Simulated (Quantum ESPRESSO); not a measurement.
# Ca2Si: electronic free energy of the static lattice less the lowest against volume, fitted and tested on a withheld row

System: Ca2Si, 2 Ca and 1 Si in the cell, space group Fm-3m. From the study “Ca2Si (Fm-3m): phonon frequency against volume, with a fit”.

Method: DFT LDA, scalar-relativistic, plane waves, PseudoDojo norm-conserving pseudopotentials (Quantum ESPRESSO 7.5). Settings shared by all rows: cutoff 79 Ry, 8×8×8 k-mesh, fixed occupations, SCF threshold 1.00e-12 Ry.

Each row is one run; the cell is scaled evenly and the fractional positions agree within 0.0002.

Computed values, one withheld (times on 4 MPI ranks of Arm Neoverse V2, shared host):

```tsv
volume (Å³/atom)	electronic free energy of the static lattice less the lowest (meV/atom)	time
26.857	14.85	25 s
27.714	?	25 s
28.571	0.00	25 s
29.428	3.20	27 s
30.285	12.22	25 s
```

What electronic free energy of the static lattice less the lowest should the row at volume = 27.714 Å³/atom hold? Fit a suitable law to the other rows.

**Law.** Energy against volume follows the Birch–Murnaghan form, which is a polynomial in the Eulerian strain: second order (which fixes B′ at 4), a parabola in t = (V/28.571)^(−2/3) − 1. In symbols, E = c0 + c1 t + c2 t², with electronic free energy of the static lattice less the lowest in meV/atom.

**Fit.** Least squares on 4 rows gives c0 = -0.0057521, c1 = -0.84511 and c2 = 8399.78.

```tsv
volume (Å³/atom)	t	computed	fit	computed − fit
26.857	0.042106	14.85	14.851	-0.001
28.571	0	0.00	-0.006	0.006
29.428	-0.01951	3.20	3.208	-0.008
30.285	-0.038096	12.22	12.217	0.003
```

The slope vanishes at t = 5.03e-5, so the minimum lies at V = 28.571 × (1 + t)^(−3/2) = 28.57 Å³/atom. There B = V d²E/dV² = (4/9)(1 + t)² (d²E/dt²) / V = 41.9 GPa.

**Prediction.** At volume = 27.714 Å³/atom, t = 0.020511, so the law predicts 3.511 meV/atom. The computed value is 3.53 meV/atom, 0.019 above the prediction. The row lies between fitted rows, so this is an interpolation.

[Host names and launcher messages were left out of these logs when they were recorded.]

[Logs are printed without paths, hosts, clocks, repeated set-up lines and the standing remarks that a program may print on its own settings, such as how far it seeks lower states.]

[Hosts, paths, dates, database ids (printed as entryN), source tags and the programs' standing remarks are cut or masked in the printed files.]
